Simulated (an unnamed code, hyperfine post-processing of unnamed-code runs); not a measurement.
# MnCu2SiSe4: working out a paramagnetic 29Si shift

A spin-polarised calculation (DFT, PBEsol+U, plane-wave PAW, default files (PAW set soft_2), collinear spin, scalar-relativistic; the unnamed code) with all Mn moments parallel (S = 2.5 each) puts a spin density ρ↑ − ρ↓ of 0.2201 e/Å³, counted along the moments, at one Si nucleus (4 Mn through links of 107° (4)). Take g = 2, spin-only moments and Θ = 0 K (a pure Curie law); γ/2π of 29Si is -8.4655 MHz/T.

**Task.** Find the contact field, the hyperfine constant and the contact shift at 320 K and 270 K, supposing that the crystal is a paramagnet with these local moments at both.

1. A spin density ρ_s carries a moment density μB ρ_s, and the contact field is B_c = (2μ₀/3) μB ρ_s. For 1 e/Å³ that is 7.769 T, so B_c = 1.71 T.

2. With H = A S·I summed over the ions, A = γB_c/(2πS) = -8.4655 × 1.71 / 2.5 = -5.79 MHz.

3. In a field B0 the paramagnet reaches only a fraction of saturation, M/M_sat = g μB (S + 1) B0 / [3 k_B (T − Θ)]. At 320 K this is 4.8979e-03 per tesla, or 4.60 % at 9.4 T.

4. The shift is that fraction of B_c over B0, so B0 drops out: δ = 1.71 × 4.8979e-03 × 10⁶ = 8380 ppm at 320 K.

5. At 270 K it scales by (320 − Θ)/(270 − Θ) = 1.185, to 9930 ppm.

6. The sign says that the spin at the nucleus is parallel to the Mn moments, as where half-filled orbitals delocalise onto the site. Over this level and the 2 others of the session's ladder with the same moment and an open gap (any hybrids aside), the field runs from 1.58 to 1.85 T. Orbital and pseudocontact parts are not included.

Cost of the run (unnamed code, SCF and fields at the nuclei, PBEsol+U, spin-polarised, MnCu2SiSe4, 16 atoms, k-mesh 3×3×3, cutoff 420 eV): 47 s of wall time on 4 threads of Arm Neoverse V2, shared host.

[Hosts, paths, dates, database ids (printed as entryN), source tags and the programs' standing remarks are cut or masked in the printed files.]
